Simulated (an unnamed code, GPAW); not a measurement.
# Optical spectrum of Ag2IBr (model structure), level by level

How far do the settings move the optical read-outs of Ag2IBr (model structure)? The cell was made here by substitution or stacking, whether or not such a phase is known. It was built so: 1 of the 2 Br atoms of the cell replaced by I in the P2_1/m structure of AgBr. The cell is first relaxed with the unnamed code.

Program: GPAW 26.7.0. Level of theory: DFT, PBE, plane-wave PAW (GPAW data sets), scalar-relativistic, RPA, optical limit. Results are calculated unless marked as measured.

### Step 1. Set-up

Symmetry: Pm, No. 6, monoclinic system. The conventional cell has a = 4.245 Å, b = 4.289 Å, c = 6.034 Å, α = 90.00°, β = 91.15°, γ = 90.00°. I has 6 Ag at 2.98 to 3.06 Å nearest. Nearest to Ag lie 4 I at 2.98 to 3.06 Å and 2 Br at 3.01 to 3.05 Å. Nearest to Ag lie 4 Br at 2.98 to 3.06 Å and 2 I at 3.01 to 3.05 Å. Br has 6 Ag at 2.98 to 3.06 Å nearest. 1 of the 2 Br atoms of the cell replaced by I in the P2_1/m structure of AgBr. Farther neighbours and most contacts between anions are not listed.

### Step 2. Relaxation

Spectra hang on bond lengths, so the cell is first brought to its minimum.

This step: DFT, PBE, plane-wave PAW, default files, scalar-relativistic, relaxation (unnamed code).

input.yaml reads:

```yaml
crystal:
  lattice:
    - [4.24483432, 0.0, 0.0]
    - [0.0, 4.28875716, 0.0]
    - [-0.12094316, 0.0, 6.03318861]
  atoms:
    - { symbol: I, position: [0.723132, 0.75, 0.255405] }
    - { symbol: Ag, position: [0.208525, 0.25, 0.239883] }
    - { symbol: Ag, position: [0.791475, 0.75, 0.760117] }
    - { symbol: Br, position: [0.276868, 0.25, 0.744595] }
kpoints:
  mp_grid: { grid: [5, 5, 4] }
scf:
  occupations: { method: fermi_dirac, width: 0.05 }
hamiltonian:
  xc: pbe
output:
  forces: true
  stress: true
relax:
  f_tol: 0.02
  max_steps: 50
  cell: {}
```

Run with:

```
$ dft run input.yaml --threads 1 --pin off --max-ram 4096MiB --backend cpu --events-out ev --progress --plain --runs-dir out
```

Numbers of over 12 decimals in the logs are rounded to 6 here.

The log of the run:

```text
Engine: dft, aarch64-unknown-linux-gnu
Pseudopotentials: kind: paw
Pseudopotential: I, paw, valence charge 17, recommended cutoff 420 eV (normal), I.paw
Pseudopotential: Ag, paw, valence charge 19, recommended cutoff 420 eV (normal), Ag.paw
Pseudopotential: Br, paw, valence charge 7, recommended cutoff 420 eV (normal), Br.paw
Functional definition: PBE
  parameter kappa = 0.804
[...]
cell:  # Å, volume = 108.6467 Å³
    - [4.276456, -9.632415348017083e-18, 0.043381]
    - [-9.732085442595593e-18, 4.278964, 1.5026364304887262e-17]
    - [-0.060187, 2.1412711355467348e-17, 5.936754]
  atoms:
    - { symbol: I, position: [0.748992, 0.750000, 0.250005] }
    - { symbol: Ag, position: [0.249101, 0.250000, 0.249998] }
    - { symbol: Ag, position: [0.752161, 0.750000, 0.750001] }
    - { symbol: Br, position: [0.249747, 0.250000, 0.749996] }
[key lines of the parts left out:]
SCF converged after 6 iterations
Free energy (F): -25478.167415 eV
Fermi energy:    8.621286 eV
P = ⅓ Tr σ = 0.0012 GPa (0.012 kbar)
```

Wall time 2 min (1 thread of Arm Neoverse N1, shared host); peak memory 0.4 GiB.

The steps of the relaxation:

```csv
step,energy less that of the first step (eV),largest force component (eV/Å),pressure (GPa),volume (Å³)
1,0.0000,0.0966,-0.46,109.83
2,-0.0157,0.0713,-0.02,108.78
3,-0.0217,0.0089,-0.05,108.76
4,-0.0223,0.0022,0.03,108.55
5,-0.0224,0.0011,0.00,108.65
6*,-0.0221,0.0011,0.00,108.65
```

Relaxation steps marked * repeat the geometry before them on a plane-wave basis chosen anew for their cell, so energy and pressure can jump there.

Forces are held to the 2 operations that the run works with; a distortion that breaks them can't arise in this run.

```csv
cell as run,before,after,change
a (Å),4.245,4.277,+0.8 %
b (Å),4.289,4.279,-0.2 %
c (Å),6.034,5.937,-1.6 %
β (°),91.15,90.00,-1.3 %
volume (Å³/atom),27.46,27.16,-1.1 %
```

The atoms that moved most (Å, as changes of fractional coordinates times the final cell):

```csv
atom,dx,dy,dz,length
Ag2,0.173,0.000,0.062,0.184
Ag3,-0.168,0.000,-0.062,0.179
Br4,-0.116,0.000,0.031,0.120
I1,0.111,0.000,-0.031,0.115
```

Final coordinates:

```cif
data_structure
_symmetry_space_group_name_H-M 'P 1'
_symmetry_Int_Tables_number 1
_cell_length_a 4.2767
_cell_length_b 4.2790
_cell_length_c 5.9371
_cell_angle_alpha 90.000
_cell_angle_beta 90.000
_cell_angle_gamma 90.000
_cell_volume 108.65
loop_
_atom_site_label
_atom_site_type_symbol
_atom_site_fract_x
_atom_site_fract_y
_atom_site_fract_z
_atom_site_occupancy
I1 I 0.74899 0.75000 0.25001 1
Ag2 Ag 0.24910 0.25000 0.25000 1
Ag3 Ag 0.75216 0.75000 0.75000 1
Br4 Br 0.24975 0.25000 0.75000 1
```

The relaxation ends with a largest force component of 0.0011 eV/Å and a pressure of 0.00 GPa.

### Step 3. Ground state

First the ground state: is it a metal or has it a gap?

This step: DFT, PBE, plane-wave PAW (GPAW data sets), scalar-relativistic, ground state (GPAW 26.7.0).

gs.py reads:

```python
from ase import Atoms
from ase.dft.bandgap import bandgap
from gpaw import GPAW, PW, FermiDirac

atoms = Atoms(['I', 'Ag', 'Ag', 'Br'],
              cell=[[4.276455938850, 0.000000000000, 0.043367798850],
                    [0.000000000000, 4.278964404700, 0.000000000000],
                    [-0.060204983649, 0.000000000000, 5.936754151722]],
              scaled_positions=[[0.748991573000, 0.750000000000, 0.250000000000],
                                [0.249101098400, 0.250000000000, 0.250000000000],
                                [0.752160813600, 0.750000000000, 0.750000000000],
                                [0.249746514900, 0.250000000000, 0.750000000000]],
              pbc=[True, True, True])
atoms.calc = GPAW(mode=PW(500), xc='PBE', kpts={'size': (5, 5, 4), 'gamma': True},
                  occupations=FermiDirac(0.05), maxiter=150, txt='gs.txt')
print('energy (eV)', atoms.get_potential_energy())
print('Fermi level (eV)', atoms.calc.get_fermi_level())
print('valence electrons', atoms.calc.get_number_of_electrons())
print('gap (eV)', bandgap(atoms.calc, output=None)[0])
print('direct gap (eV)', bandgap(atoms.calc, direct=True, output=None)[0])
atoms.calc.write('gs.gpw')
```

Run with:

```
$ OMP_NUM_THREADS=1 python gs.py
```

The log of the run:

```text
__  _  _
 | _ |_)|_||  |
 |__||  | ||/\| - 26.7.0

Versions:
  Python: 3.12.14
  ASE:    3.29.0
  Numpy:  2.5.5
  Scipy:  1.18.1
  Libxc:  7.0.0

Input parameters:
  mode=PW(ecut=500.0),
  kpts=MonkhorstPack(size=(5, 5, 4), gamma=True),
  maxiter=150,
  occupations=Occupations(name='fermi-dirac', width=0.05, fixmagmom=False),
  xc=XC(name='PBE')

Diagonalizing LCAO Hamiltonian
Converting LCAO to pw mode

[...]
|         30 |        13.174 |     0.000 |
|         31 |        14.173 |     0.000 |

Gap: 0.738 eV
Transition (v -> c):
  (s=0, k=10, n=23, [0.00, 0.40, 0.50]) -> (s=0, k=0, n=24, [0.00, 0.00, 0.00])
Direct/indirect transitions are different
Direct gap: 2.283 eV
Transition at: (s=0, k=0, n=23, [0.00, 0.00, 0.00])

--- standard output ---
energy (eV) -9.785478
Fermi level (eV) 4.480570
valence electrons 48.0
gap (eV) 0.737630
direct gap (eV) 2.282527
[key lines of the parts left out:]
Converged in 9 steps
Free energy:      -9.785493
dipole moment: (0.984980, 0.989884, -0.590091)  # |e|*Ang
```

Read-outs, printed or worked out from the files:

```
energy                 : -9.785 eV
Fermi energy           : 4.481 eV
gap on the k-mesh      : 0.7376 eV
direct gap on the mesh : 2.283 eV
electrons              : 48
```

There is a gap, 0.74 eV on this mesh (points off the mesh can give less), so no carriers' term is needed.

### Step 4. Bands for the response

The response needs many more empty bands than the density does.

This step: DFT, PBE, plane-wave PAW (GPAW data sets), scalar-relativistic, bands at fixed density (GPAW 26.7.0).

nscf.py reads:

```python
from ase.dft.bandgap import bandgap
from gpaw import GPAW, FermiDirac

calc = GPAW('gs.gpw').fixed_density(kpts={'size': (7, 7, 6), 'gamma': True}, nbands=81, convergence={'bands': 75},
                                    occupations=FermiDirac(0.001), txt='nscf.txt')
print('gap (eV)', bandgap(calc, output=None)[0])
print('direct gap (eV)', bandgap(calc, direct=True, output=None)[0])
print('top band over the Fermi level (eV)', min(calc.get_eigenvalues(kpt=k)[74] for k in range(len(calc.get_ibz_k_points()))) - calc.get_fermi_level())
calc.write('full.gpw', mode='all')
```

Run with:

```
$ OMP_NUM_THREADS=1 python nscf.py
```

The log of the run:

```text
Diagonalizing LCAO Hamiltonian
Converting LCAO to pw mode
convergence criteria:
- Maximum integral of absolute [eigenst]ate change: 4e-08 eV^2 / valence electron
maximum number of iterations: 150

SCF iterations
|iter     |      energy | eigst |  dens |
|iter:   1||             | +3.47 |       |
|iter:   2||             | +2.22 |       |
|iter:   3||             | +1.23 |       |
[...]
|iter:  16||             | -6.69 |       |
|iter:  17||             | -7.15 |       |
|iter:  18||             | -7.52c|       |
SCF steps: 18
  __  _  _
 | _ |_)|_||  |
 |__||  | ||/\| - 26.7.0

Versions:
  Python: 3.12.14
  ASE:    3.29.0
  Numpy:  2.5.5
  Scipy:  1.18.1
  Libxc:  7.0.0

Input parameters:
  mode=PW(ecut=500.0),
  convergence={'bands': 75},
  gpts=array([24, 24, 32]),
  kpts=MonkhorstPack(size=(7, 7, 6), gamma=True),
  maxiter=150,
  nbands=81,
  occupations=Occupations(name='fermi-dirac', width=0.001, fixmagmom=False),
  parallel={},
  xc=XC(name='PBE')

--- standard output ---
gap (eV) 0.652093
direct gap (eV) 2.282527
top band over the Fermi level (eV) 30.204108
```

This step gave:

- gap on the k-mesh: 0.6521 eV

### Step 5. Dielectric function, RPA

Transitions between filled and empty bands, summed over the zone, give the optical response, so mesh, band count and broadening shape it.

The induced potential is part of this response.

This step: DFT, PBE, plane-wave PAW (GPAW data sets), scalar-relativistic, RPA, optical limit (GPAW 26.7.0).

df.py reads:

```python
from gpaw.response.df import DielectricFunction

df = DielectricFunction('full.gpw', frequencies={'type': 'nonlinear', 'domega0': 0.03, 'omega2': 8},
                        ecut=60,
                        eta=0.1,
                        nbands=75,
                        txt='df.txt')
for direction in ['x', 'y', 'z']:
    df.get_dielectric_function(xc='RPA', direction=direction, filename=f'df_{direction}.csv')
```

Run with:

```
$ OMP_NUM_THREADS=1 python df.py
```

The log of the run:

```text
Using integrator: PointIntegrator
NonLinearFrequencyDescriptor(from 0.000 to 87.150 eV, 528 points)
Nonperiodic BCs:  [False False False]
Using integrator: PointIntegrator
NonLinearFrequencyDescriptor(from 0.000 to 87.150 eV, 528 points)
Nonperiodic BCs:  [False False False]

Calculating chi0 body with:
    Ground state adapter containing:
    Number of spins: 1
    Number of kpoints: 294
    Number of irreducible kpoints: 148
    Number of completely occupied states: 24
    Number of partially occupied states: 24

    Linear response parametrization:
    q_c: [0.0, 0.0, 0.0]
[...]
Calculating chi0 optical extensions with:
    Ground state adapter containing:
    Number of spins: 1
    Number of kpoints: 294
    Number of irreducible kpoints: 148
    Number of completely occupied states: 24
    Number of partially occupied states: 24

    Linear response parametrization:
    Number of frequency points: 528
    Planewave cutoff: 60.0
    Number of bands: 75
    Number of planewaves: 123
    Broadening (eta): 0.1
Integrating chi0 head and wings.

Symmetries of q_c:
    Direct symmetries (Uq -> q): 1
    Indirect symmetries (TUq -> q): 1
In total 2 allowed symmetries.

148 groups of equivalent kpoints. 49.659864% reduction.

Integral kind: spectral function wings
```

Read-outs, printed or worked out from the files:

* electronic dielectric constant ε∞, mean over x, y and z (by symmetry where fewer were run): 6.216
* main peak of Im epsilon, first axis: 4.237 eV

Values under the direct gap are tails of Lorentzian lines. Table of Im ε by photon energy; read off at these points:

```csv
photon energy (eV),E ∥ x or y,E ∥ z
0.00,0,0
0.50,0.0261,0.0258
1.00,0.0586,0.0577
1.50,0.111,0.107
2.00,0.269,0.228
2.50,1.03,0.791
3.00,2.96,3.31
3.50,6.15,5.83
3.94,11.6,13.6
4.00,11.8,12.9
4.24,14.6,12.6
4.50,8.47,11.8
5.00,4.99,5.08
5.50,4.85,4.13
6.00,4.64,2.98
6.50,3.24,3.43
7.00,3.42,3.04
7.50,3.27,4.13
8.00,2.84,3.18
8.50,3.11,3.46
9.00,2.49,3.02
9.50,2.76,2.67
10.00,2.58,2.40
10.50,2.15,2.13
11.00,1.99,1.78
11.50,1.54,1.64
12.00,1.25,1.50
12.50,0.975,0.908
13.00,0.877,0.844
13.50,0.802,0.862
14.00,0.768,0.784
14.50,0.865,0.762
15.00,0.805,0.789
15.50,0.684,0.716
16.00,0.659,0.654
16.50,0.690,0.669
17.00,0.737,0.676
17.50,0.654,0.603
18.00,0.711,0.676
18.50,0.776,0.771
19.00,0.649,0.667
19.50,0.544,0.566
20.00,0.522,0.533
20.50,0.533,0.493
21.00,0.457,0.442
21.50,0.406,0.450
```

The Im ε (E ∥ x or y) has its highest peak at 4.24 eV. 

### Step 6. ALDA kernel

The adiabatic LDA kernel adds short-range exchange and correlation to the response; in crystals it binds no excitons.

This step: DFT, PBE, plane-wave PAW (GPAW data sets), scalar-relativistic, linear-response TDDFT with the ALDA kernel, optical limit (GPAW 26.7.0).

df.py: that of step 5 with these lines changed.

```diff
@@ -8,2 +8,2 @@
 for direction in ['x', 'y', 'z']:
-    df.get_dielectric_function(xc='RPA', direction=direction, filename=f'df_{direction}.csv')
+    df.get_dielectric_function(xc='ALDA', direction=direction, filename=f'df_{direction}.csv')
```

Run with:

```
$ OMP_NUM_THREADS=1 python df.py
```

The log of the run:

```text
Using integrator: PointIntegrator
NonLinearFrequencyDescriptor(from 0.000 to 87.150 eV, 528 points)
Nonperiodic BCs:  [False False False]
Using integrator: PointIntegrator
NonLinearFrequencyDescriptor(from 0.000 to 87.150 eV, 528 points)
Nonperiodic BCs:  [False False False]

Calculating chi0 body with:
    Ground state adapter containing:
    Number of spins: 1
    Number of kpoints: 294
    Number of irreducible kpoints: 148
    Number of completely occupied states: 24
    Number of partially occupied states: 24

    Linear response parametrization:
    q_c: [0.0, 0.0, 0.0]
[...]
Calculating chi0 optical extensions with:
    Ground state adapter containing:
    Number of spins: 1
    Number of kpoints: 294
    Number of irreducible kpoints: 148
    Number of completely occupied states: 24
    Number of partially occupied states: 24

    Linear response parametrization:
    Number of frequency points: 528
    Planewave cutoff: 60.0
    Number of bands: 75
    Number of planewaves: 123
    Broadening (eta): 0.1
Integrating chi0 head and wings.

Symmetries of q_c:
    Direct symmetries (Uq -> q): 1
    Indirect symmetries (TUq -> q): 1
In total 2 allowed symmetries.

148 groups of equivalent kpoints. 49.659864% reduction.

Integral kind: spectral function wings
```

Numbers from this step:

- electronic dielectric constant ε∞, mean over x, y and z (by symmetry where fewer were run): 6.394
- main peak of Im epsilon, first axis: 4.231 eV

The runs together, line E ∥ x or y. The Im ε, E ∥ x or y by photon energy; read off at these points:

```csv
photon energy (eV),base run,ALDA kernel
0.00,0,0
0.50,0.0261,0.0272
1.00,0.0586,0.0613
1.50,0.111,0.117
2.00,0.269,0.283
2.50,1.03,1.09
3.00,2.96,3.19
3.50,6.15,6.65
4.00,11.8,12.4
4.24,14.6,14.8
4.50,8.47,8.38
5.00,4.99,4.99
5.50,4.85,4.91
6.00,4.64,4.69
6.50,3.24,3.29
7.00,3.42,3.52
7.50,3.27,3.42
8.00,2.84,3.05
8.50,3.11,3.42
9.00,2.49,2.73
9.50,2.76,3.02
10.00,2.58,2.84
10.50,2.15,2.21
11.00,1.99,2.04
11.50,1.54,1.52
12.00,1.25,1.19
12.50,0.975,0.952
13.00,0.877,0.883
13.50,0.802,0.818
14.00,0.768,0.795
14.50,0.865,0.889
15.00,0.805,0.833
15.50,0.684,0.717
16.00,0.659,0.694
16.50,0.690,0.734
17.00,0.737,0.788
17.50,0.654,0.702
18.00,0.711,0.756
18.50,0.776,0.760
19.00,0.649,0.629
19.50,0.544,0.530
20.00,0.522,0.517
20.50,0.533,0.536
21.00,0.457,0.459
21.50,0.406,0.407
```

ε∞ goes from 6.22 to 6.39 and the main peak hardly moves (4.237 to 4.231 eV).

### Step 7. Outcome

```
electronic dielectric constant ε∞, mean over x, y and z (by symmetry where fewer were run) (RPA) : 6.22
main peak of Im epsilon, first axis                                                              : 4.24 eV
```

ε∞ moves in “ALDA kernel” (+3 %). On the mesh the gap is 0.65 eV and the least direct gap 2.28 eV, so on this mesh the band edges lie at different points. In the base spectrum excitons and phonon-assisted transitions are missing; PBE gaps are as a rule too small, which pulls the onset down and ε∞ up. Spin-orbit coupling is left out although heavy atoms are present. The sum runs over mesh points, so small or evenly spaced maxima can still be ripples of the mesh. In this version of GPAW the matrix elements of the optical limit are incomplete, which can lower ε − 1 by up to a tenth where first-row anions or d states rule, and shift it by more in d metals.

[Machine, clock and banner lines and Python warnings are left out of the logs.]

[Logs are printed without paths, hosts, clocks, repeated set-up lines and the standing remarks that a program may print on its own settings, such as how far it seeks lower states.]

[Hosts, paths, dates, database ids (printed as entryN), source tags and the programs' standing remarks are cut or masked in the printed files.]
